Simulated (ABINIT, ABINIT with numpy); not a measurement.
# CsH: electron–phonon self-energy of the band edges in ABINIT, part 2 of 3

Wanted: Fan–Migdal and Debye–Waller terms at the band edges of CsH, and their convergence with the wavevector mesh.

ABINIT 10.8.3; DFT PBEsol, scalar-relativistic, plane waves, PseudoDojo norm-conserving pseudopotentials.

So far. Step 4 (Linear response on the coarse mesh): The ε∞ is isotropic, 3.30. Step 7 (The electron–phonon self-energy, k-mesh 8×8×8, fine …): On the mass shell the zero-point shift moves by +163 meV from the mesh before. The relaxed cell has a = 6.251 Å (conventional setting).

The database entry behind the starting cell differs from later determinations by our own check (0.1 to 0.3 % short, probably kX units), so it need not match the best structure at ambient conditions.

### 8. The electron–phonon self-energy, k-mesh 16×16×16, fine mesh 16×16×16

A denser mesh for the sum, with the potentials interpolated from the coarse one.

eph_q16.abi reads:

```
# electron-phonon self-energy
optdriver 7
eph_task 4
getddb_filepath "merged_DDB"
getdvdb_filepath "merged_DVDB"
getwfk_filepath "nscf16_15o_WFK"
getpot_filepath "gso_POT"
ddb_ngqpt 4 4 4
eph_ngqpt_fine 16 16 16
eph_stern 1
eph_intmeth 1
zcut 0.01 eV
tmesh 0.0 100.0 9
gw_qprange 0
symsigma 1
eph_frohl_ntheta 12
nfreqsp 241
freqspmax 2.4 eV
prtphdos 0
mixprec 1
boxcutmin 1.1
tolwfr 1.0d-14

# basis, mesh and filling
ecut 36.0
ngkpt 16 16 16
nshiftk 1
shiftk 0.0 0.0 0.0
istwfk *1
occopt 1
nband 15
nstep 100
diemac 9.0
prtebands 0
prtgsr 0

# cell and atoms
acell 3*1.0 Angstrom
rprim 
    -3.125377055 0.0 3.125377055
    0.0 3.125377055 3.125377055
    -3.125377055 3.125377055 0.0
ntypat 2
znucl 55 1
natom 2
typat 1 2
xred 
    0.0 0.0 0.0
    0.5 0.5 0.5
pp_dirpath "./pseudo"
pseudos "Cs.upf, H.upf"
```

On the command line:

```
> OMP_NUM_THREADS=1 mpirun -n 4 abinit eph_q16.abi > eph_q16.log
```

Numbers of over 12 decimals in the logs are rounded to 6 here.

Output:

```text
- input  file    -> eph_q16.abi
- output file    -> eph_q16.abo
- root for input  files -> eph_q16i
- root for output files -> eph_q16o

 Symmetries : space group Fm -3 m (#225); Bravais cF (face-center cubic)
================================================================================
 Values of the parameters that define the memory need of the present run
     intxc =       0    ionmov =       0      iscf =       7    lmnmax =       8
     lnmax =       8     mgfft =      27  mpssoang =       4    mqgrid =    3001
[...]
tolwfr      1.00000000E-14
            tmesh      0.00000000E+00  1.00000000E+02  9.00000000E+00
            typat      1  2
           xangst      0.0000000000E+00  0.0000000000E+00  0.0000000000E+00
[...]
xcart      0.0000000000E+00  0.0000000000E+00  0.0000000000E+00
                      -5.9061066741E+00  5.9061066741E+00  5.9061066741E+00
             xred      0.0000000000E+00  0.0000000000E+00  0.0000000000E+00
                       5.0000000000E-01  5.0000000000E-01  5.0000000000E-01
             zcut      3.67493222E-04 Hartree
            znucl       55.00000    1.00000

================================================================================
```

Elapsed: 71 s, on 4 MPI ranks of Arm Neoverse V1, shared host; peak memory 0.25 GiB.

Bands 1 to 5 are filled; E_QP and Z are left blank where the level sits near a pole and the linearised equation fails. Self energy, by row:

```
T (K)   k1  k2  k3  band  E_KS (eV)  E_QP (eV)  E_QP - E_KS (eV)  Re Sigma(E_KS) (eV)  Im Sigma(E_KS) (eV)      Z  Fan-Migdal (eV)  Debye-Waller (eV)
    0  0.5   0   0     5      2.263      2.387             0.123                0.182               -0.005  0.679           -2.452              2.634
    0  0.5   0   0     6       4.33      4.224            -0.106               -0.136               -0.003  0.779           -0.144              0.008
  300  0.5   0   0     5      2.263          -                 -                0.168               -0.019      -           -4.713              4.882
  300  0.5   0   0     6       4.33      4.235            -0.095               -0.132               -0.011   0.72           -0.528              0.396
  600  0.5   0   0     5      2.263          -                 -                0.194                -0.09      -           -8.216              8.409
  600  0.5   0   0     6       4.33      4.208            -0.122               -0.187               -0.052  0.652           -0.993              0.806
```

Non-adiabatic Allen-Heine-Cardona theory, fixed cell. The shift of the fundamental gap, on the mass shell by temperature:

```
temperature (K)  shift of the fundamental gap, on the mass shell (meV)
              0                                                   -318
            100                                                   -306
            200                                                   -295
            300                                                   -300
            400                                                   -319
            500                                                   -348
            600                                                   -381
            700                                                   -419
            800                                                   -459
```

On the mass shell the zero-point shift moves by +42 meV from the mesh before.

### 9. Bands for the sum, k-mesh 24×24×24

Against step 5, at the same geometry, the k-mesh changes.

nscf24_15.abi reads:

```
# bands on the mesh of the sum
iscf -2
getden_filepath "gso_DEN"
tolwfr 1.0d-16
nbdbuf 4
prtwf 1

# basis, mesh and filling
ecut 36.0
ngkpt 24 24 24
nshiftk 1
shiftk 0.0 0.0 0.0
istwfk *1
occopt 1
nband 19
nstep 100
diemac 9.0
prtebands 0
prtgsr 0

# cell and atoms
acell 3*1.0 Angstrom
rprim 
    -3.125377055 0.0 3.125377055
    0.0 3.125377055 3.125377055
    -3.125377055 3.125377055 0.0
ntypat 2
znucl 55 1
natom 2
typat 1 2
xred 
    0.0 0.0 0.0
    0.5 0.5 0.5
pp_dirpath "./pseudo"
pseudos "Cs.upf, H.upf"
```

The mesh is denser.

On the command line:

```
> OMP_NUM_THREADS=1 mpirun -n 4 abinit nscf24_15.abi > nscf24_15.log
```

Output:

```text
- input  file    -> nscf24_15.abi
- output file    -> nscf24_15.abo
- root for input  files -> nscf24_15i
- root for output files -> nscf24_15o

 Symmetries : space group Fm -3 m (#225); Bravais cF (face-center cubic)
================================================================================
 Values of the parameters that define the memory need of the present run
     intxc =       0    ionmov =       0      iscf =      -2    lmnmax =       8
     lnmax =       8     mgfft =      48  mpssoang =       4    mqgrid =    3001
[...]
[...]
                       outvars : Printing only first  50 k-points.
           xangst      0.0000000000E+00  0.0000000000E+00  0.0000000000E+00
[...]
xcart      0.0000000000E+00  0.0000000000E+00  0.0000000000E+00
                      -5.9061066741E+00  5.9061066741E+00  5.9061066741E+00
             xred      0.0000000000E+00  0.0000000000E+00  0.0000000000E+00
                       5.0000000000E-01  5.0000000000E-01  5.0000000000E-01
            znucl       55.00000    1.00000

================================================================================
```

Run time: 10 min. Hardware: 4 MPI ranks; peak memory 0.21 GiB.

### 10. The electron–phonon self-energy, k-mesh 24×24×24, fine mesh 24×24×24

A denser mesh for the sum, with the potentials interpolated from the coarse one.

eph_q24.abi, as its differences from eph_q16.abi of step 8:

```diff
@@ -5,6 +5,6 @@
 getdvdb_filepath "merged_DVDB"
-getwfk_filepath "nscf16_15o_WFK"
+getwfk_filepath "nscf24_15o_WFK"
 getpot_filepath "gso_POT"
 ddb_ngqpt 4 4 4
-eph_ngqpt_fine 16 16 16
+eph_ngqpt_fine 24 24 24
 eph_stern 1
@@ -25,3 +25,3 @@
 ecut 36.0
-ngkpt 16 16 16
+ngkpt 24 24 24
 nshiftk 1
```

On the command line:

```
> OMP_NUM_THREADS=1 mpirun -n 4 abinit eph_q24.abi > eph_q24.log
```

Output:

```text
- input  file    -> eph_q24.abi
- output file    -> eph_q24.abo
- root for input  files -> eph_q24i
- root for output files -> eph_q24o

 Symmetries : space group Fm -3 m (#225); Bravais cF (face-center cubic)
================================================================================
 Values of the parameters that define the memory need of the present run
     intxc =       0    ionmov =       0      iscf =       7    lmnmax =       8
     lnmax =       8     mgfft =      27  mpssoang =       4    mqgrid =    3001
[...]
tolwfr      1.00000000E-14
            tmesh      0.00000000E+00  1.00000000E+02  9.00000000E+00
            typat      1  2
           xangst      0.0000000000E+00  0.0000000000E+00  0.0000000000E+00
[...]
xcart      0.0000000000E+00  0.0000000000E+00  0.0000000000E+00
                      -5.9061066741E+00  5.9061066741E+00  5.9061066741E+00
             xred      0.0000000000E+00  0.0000000000E+00  0.0000000000E+00
                       5.0000000000E-01  5.0000000000E-01  5.0000000000E-01
             zcut      3.67493222E-04 Hartree
            znucl       55.00000    1.00000

================================================================================
```

Elapsed: 3.6 min, on 4 MPI ranks; peak memory 0.52 GiB.

Bands 1 to 5 are filled; E_QP and Z are left blank where the level sits near a pole and the linearised equation fails. Self energy, by row:

```
T (K)   k1  k2  k3  band  E_KS (eV)  E_QP (eV)  E_QP - E_KS (eV)  Re Sigma(E_KS) (eV)  Im Sigma(E_KS) (eV)      Z  Fan-Migdal (eV)  Debye-Waller (eV)
    0  0.5   0   0     5      2.263      2.373              0.11                0.181               -0.007  0.608           -2.453              2.634
    0  0.5   0   0     6       4.33      4.236            -0.094               -0.134               -0.004  0.699           -0.142              0.008
  300  0.5   0   0     5      2.263      2.352             0.089                 0.17               -0.014  0.524           -4.765              4.935
  300  0.5   0   0     6       4.33       4.26             -0.07               -0.121               -0.008  0.576           -0.523              0.402
  600  0.5   0   0     5      2.263          -                 -                0.206               -0.049      -            -8.31              8.516
  600  0.5   0   0     6       4.33          -                 -               -0.126               -0.023      -           -0.944              0.818
```

Non-adiabatic Allen-Heine-Cardona theory, fixed cell. Shift of the fundamental gap, on the mass shell against temperature:

```
temperature (K)  shift of the fundamental gap, on the mass shell (meV)
              0                                                   -315
            100                                                   -304
            200                                                   -292
            300                                                   -291
            400                                                   -299
            500                                                   -314
            600                                                   -332
            700                                                   -354
            800                                                   -376
```

On the mass shell the zero-point shift moves by +3 meV from the mesh before.

### 11. Self-energy on 24×24×24, no Fröhlich term, k-mesh 24×24×24, fine mesh 24×24×24

eph_q24-nofrohl.abi, as its differences from eph_q24.abi of step 10:

```diff
@@ -15,3 +15,3 @@
 symsigma 1
-eph_frohl_ntheta 12
+eph_frohl_ntheta 0
 nfreqsp 241
```

On the command line:

```
> OMP_NUM_THREADS=1 mpirun -n 4 abinit eph_q24-nofrohl.abi > eph_q24-nofrohl.log
```

Output:

```text
- input  file    -> eph_q24-nofrohl.abi
- output file    -> eph_q24-nofrohl.abo
- root for input  files -> eph_q24-nofrohli
- root for output files -> eph_q24-nofrohlo

 Symmetries : space group Fm -3 m (#225); Bravais cF (face-center cubic)
================================================================================
 Values of the parameters that define the memory need of the present run
     intxc =       0    ionmov =       0      iscf =       7    lmnmax =       8
     lnmax =       8     mgfft =      27  mpssoang =       4    mqgrid =    3001
[...]
tolwfr      1.00000000E-14
            tmesh      0.00000000E+00  1.00000000E+02  9.00000000E+00
            typat      1  2
           xangst      0.0000000000E+00  0.0000000000E+00  0.0000000000E+00
[...]
xcart      0.0000000000E+00  0.0000000000E+00  0.0000000000E+00
                      -5.9061066741E+00  5.9061066741E+00  5.9061066741E+00
             xred      0.0000000000E+00  0.0000000000E+00  0.0000000000E+00
                       5.0000000000E-01  5.0000000000E-01  5.0000000000E-01
             zcut      3.67493222E-04 Hartree
            znucl       55.00000    1.00000

================================================================================
```

Wall time 3.6 min (4 MPI ranks); peak memory 0.52 GiB.

This step gave:

```yaml
zero_point_shift_linearised: -154 meV
zero_point_shift_on_the_mass_shell: -239 meV
valence_shift: 143 meV, on the mass shell, 0 K
conduction_shift: -96 meV, on the mass shell, 0 K
gap_shift_at_300_k: -215 meV
```

Bands 1 to 5 are filled; E_QP and Z are left blank where the level sits near a pole and the linearised equation fails. Self energy, by row:

```
T (K)   k1  k2  k3  band  E_KS (eV)  E_QP (eV)  E_QP - E_KS (eV)  Re Sigma(E_KS) (eV)  Im Sigma(E_KS) (eV)      Z  Fan-Migdal (eV)  Debye-Waller (eV)
    0  0.5   0   0     5      2.263       2.35             0.087                0.143               -0.007  0.608           -2.491              2.634
    0  0.5   0   0     6       4.33      4.262            -0.067               -0.096               -0.004  0.699           -0.104              0.008
  300  0.5   0   0     5      2.263      2.332             0.069                0.132               -0.014  0.524           -4.803              4.935
  300  0.5   0   0     6       4.33      4.282            -0.048               -0.083               -0.008  0.576           -0.485              0.402
  600  0.5   0   0     5      2.263          -                 -                0.168               -0.049      -           -8.348              8.516
  600  0.5   0   0     6       4.33          -                 -               -0.088               -0.023      -           -0.906              0.818
```

Non-adiabatic Allen-Heine-Cardona theory, fixed cell. The shift of the fundamental gap, on the mass shell by temperature:

```
temperature (K)  shift of the fundamental gap, on the mass shell (meV)
              0                                                   -239
            100                                                   -229
            200                                                   -216
            300                                                   -215
            400                                                   -223
            500                                                   -238
            600                                                   -256
            700                                                   -278
            800                                                   -302
```

This run: without the analytic Froehlich term at the zone centre.

Side by side:

```
                                      quantity  this run  reference run on the same mesh  difference
      zero-point shift on the mass shell (meV)      -239                            -315          76
   valence shift (meV, on the mass shell, 0 K)       143                             181         -38
conduction shift (meV, on the mass shell, 0 K)       -96                            -134          38
                      gap shift at 300 K (meV)      -215                            -291          76
```

One result that differs is the conduction shift, -96 meV, on the mass shell, 0 K against -134 meV, on the mass shell, 0 K.

### 12. Convergence with the mesh

This step: DFT PBEsol, scalar-relativistic, plane waves, PseudoDojo norm-conserving pseudopotentials (ABINIT with numpy post-processing).

Hardware: a CPU of Arm Neoverse V1, shared host.

Fundamental gap on each mesh; potentials interpolated from the coarse mesh. Series, by row:

```
mesh of the sum  Kohn-Sham gap (eV)  zero-point shift, linearised quasiparticle equation (meV)  zero-point shift on the mass shell (meV)  the same without the Froehlich term at the zone centre (meV)  shift at 300 K on the mass shell (meV)  CPU time with the phonons (s)
          4x4x4               2.067                                                       -486                                      -523                                                           -63                                    -480                          11030
          8x8x8               2.067                                                       -308                                      -360                                                          -133                                    -330                          11188
       16x16x16               2.067                                                       -229                                      -318                                                          -204                                    -300                          12040
       24x24x24               2.067                                                       -204                                      -315                                                          -239                                    -291                          14281
```

### 13. Self-energy on 4×4×4, broadening 1 meV, zcut 0.001 eV

This step: DFT PBEsol, scalar-relativistic, plane waves, PseudoDojo norm-conserving pseudopotentials (ABINIT 10.8.3).

eph_q4-zcut1.abi, as its differences from eph_q24-nofrohl.abi of step 11:

```diff
@@ -5,9 +5,9 @@
 getdvdb_filepath "merged_DVDB"
-getwfk_filepath "nscf24_15o_WFK"
+getwfk_filepath "nscf4_15o_WFK"
 getpot_filepath "gso_POT"
 ddb_ngqpt 4 4 4
-eph_ngqpt_fine 24 24 24
+eph_ngqpt_fine 4 4 4
 eph_stern 1
 eph_intmeth 1
-zcut 0.01 eV
+zcut 0.001 eV
 tmesh 0.0 100.0 9
@@ -15,3 +15,3 @@
 symsigma 1
-eph_frohl_ntheta 0
+eph_frohl_ntheta 12
 nfreqsp 241
@@ -25,3 +25,3 @@
 ecut 36.0
-ngkpt 24 24 24
+ngkpt 4 4 4
 nshiftk 1
```

On the command line:

```
> OMP_NUM_THREADS=1 mpirun -n 4 abinit eph_q4-zcut1.abi > eph_q4-zcut1.log
```

Output:

```text
- input  file    -> eph_q4-zcut1.abi
- output file    -> eph_q4-zcut1.abo
- root for input  files -> eph_q4-zcut1i
- root for output files -> eph_q4-zcut1o

 Symmetries : space group Fm -3 m (#225); Bravais cF (face-center cubic)
================================================================================
 Values of the parameters that define the memory need of the present run
     intxc =       0    ionmov =       0      iscf =       7    lmnmax =       8
     lnmax =       8     mgfft =      27  mpssoang =       4    mqgrid =    3001
[...]
tolwfr      1.00000000E-14
            tmesh      0.00000000E+00  1.00000000E+02  9.00000000E+00
            typat      1  2
           xangst      0.0000000000E+00  0.0000000000E+00  0.0000000000E+00
[...]
xcart      0.0000000000E+00  0.0000000000E+00  0.0000000000E+00
                      -5.9061066741E+00  5.9061066741E+00  5.9061066741E+00
             xred      0.0000000000E+00  0.0000000000E+00  0.0000000000E+00
                       5.0000000000E-01  5.0000000000E-01  5.0000000000E-01
             zcut      3.67493222E-05 Hartree
            znucl       55.00000    1.00000

================================================================================
```

The job ended after 4.6 s (4 MPI ranks; peak memory 0.09 GiB).

This step gave:

```
zero-point shift, linearised       : -486 meV
zero-point shift on the mass shell : -523 meV
valence shift                      : 278 meV, on the mass shell, 0 K
conduction shift                   : -245 meV, on the mass shell, 0 K
Z of the valence top               : 0.912
Z of the conduction bottom         : 0.952
gap shift at 300 K                 : -480 meV
```

Bands 1 to 5 are filled. Self energy, by row:

```
T (K)   k1  k2  k3  band  E_KS (eV)  E_QP (eV)  E_QP - E_KS (eV)  Re Sigma(E_KS) (eV)  Im Sigma(E_KS) (eV)      Z  Fan-Migdal (eV)  Debye-Waller (eV)
    0  0.5   0   0     5      2.263      2.517             0.253                0.278                    0  0.912           -2.352               2.63
    0  0.5   0   0     6       4.33      4.097            -0.233               -0.245                    0  0.952           -0.251              0.006
  300  0.5   0   0     5      2.263      2.482             0.219                0.258                    0  0.849           -4.239              4.497
  300  0.5   0   0     6       4.33      4.133            -0.197               -0.222                    0  0.886           -0.567              0.345
  600  0.5   0   0     5      2.263      2.458             0.195                0.255                    0  0.764           -7.383              7.639
  600  0.5   0   0     6       4.33      4.165            -0.165               -0.203                    0   0.81           -0.907              0.704
```

Non-adiabatic Allen-Heine-Cardona theory, fixed cell. Shift of the fundamental gap, on the mass shell against temperature:

```
temperature (K)  shift of the fundamental gap, on the mass shell (meV)
              0                                                   -523
            100                                                   -510
            200                                                   -493
            300                                                   -480
            400                                                   -471
            500                                                   -464
            600                                                   -458
            700                                                   -453
            800                                                   -450
```

This run: changed: zcut 0.001 eV.

(Continued in part 3 of 3.)

[Launcher and loader lines and one remark on files are left out of these logs.]

[Logs are printed without paths, hosts, clocks, repeated set-up lines and the standing remarks that a program may print on its own settings, such as how far it seeks lower states.]

[Hosts, paths, dates, database ids (printed as entryN), source tags and the programs' standing remarks are cut or masked in the printed files.]
